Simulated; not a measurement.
# AlRu (Pm-3m): energy less the reference against strain, fitted and tested on a withheld row

System: AlRu (Pm-3m), 1 Al and 1 Ru in the cell. From the study “AlRu (Pm-3m): modes against uniaxial strain along [110]”.

Method: DFT LDA, scalar-relativistic, plane waves, PAW; PAW set soft_1. Settings shared by all rows: cutoff 420 eV. The runs are without spin polarisation, although the cell has an odd electron count. The PAW files were made for PBE; the program adapts parts of them to the functional of the run, but their partial waves stay those of PBE, an approximation that was not tested in this session. Only the zone centre was solved, so an instability at another wavevector cannot show here.

Stress is positive in compression; energies are extrapolated to zero smearing, and E0 is that at rest; the edges not held and the atoms are relaxed in each cell; all runs use 16×16×16 k points and Methfessel-Paxton smearing of 0.2 eV.

The table, with one value held back:

```tsv
strain (%)	energy less the reference (meV/atom)
-4	21.32
-3	11.85
-2	5.19
-1	1.28
0	0.00
1	?
2	4.89
3	10.83
4	18.92
```

Fit the rows given and predict the energy less the reference at strain = 1 %.

**Law.** Counted from rest, the energy starts with the square of the strain, and a cubic term holds the first anharmonic part. In symbols, E = c2 x² + c3 x³, x in %, with energy less the reference in meV/atom.

**Fit.** Least squares on 7 rows gives c2 = 1.2582 and c3 = -0.018771.

```tsv
strain (%)	computed	fit	computed − fit
-4	21.32	21.333	-0.013
-3	11.85	11.831	0.019
-2	5.19	5.183	0.007
-1	1.28	1.277	0.003
2	4.89	4.883	0.007
3	10.83	10.817	0.013
4	18.92	18.930	-0.010
```

The cubic term is negative, so stretching costs less than compression of the same size.

**Prediction.** At strain = 1 % the law predicts 1.239 meV/atom. The computed value is 1.24 meV/atom, within one unit of its last digit of the prediction. The row lies between fitted rows, so this is an interpolation. The miss is of the size of the rounding of the printed values.

Measured cost of this study's runs, whether or not they are used above (LDA, AlRu, 2 atoms, cutoff 420 eV), all on 4 threads of Arm Neoverse V1, shared host:

| run | k-mesh | runs | wall time |
| --- | --- | --- | --- |
| cell relaxation | 6×6×6 | 1 | 1.1 s |
| cell relaxation | 14×14×14 | 1 | 2.3 s |
| cell relaxation | 16×16×16 | 9 | 2.8 to 16 s each |
| DFPT phonons | 16×16×16 | 9 | 8.8 to 41 s each |

[Logs are printed without paths, hosts, clocks, repeated set-up lines and the standing remarks that a program may print on its own settings, such as how far it seeks lower states.]

[Hosts, paths, dates, database ids (printed as entryN), source tags and the programs' standing remarks are cut or masked in the printed files.]
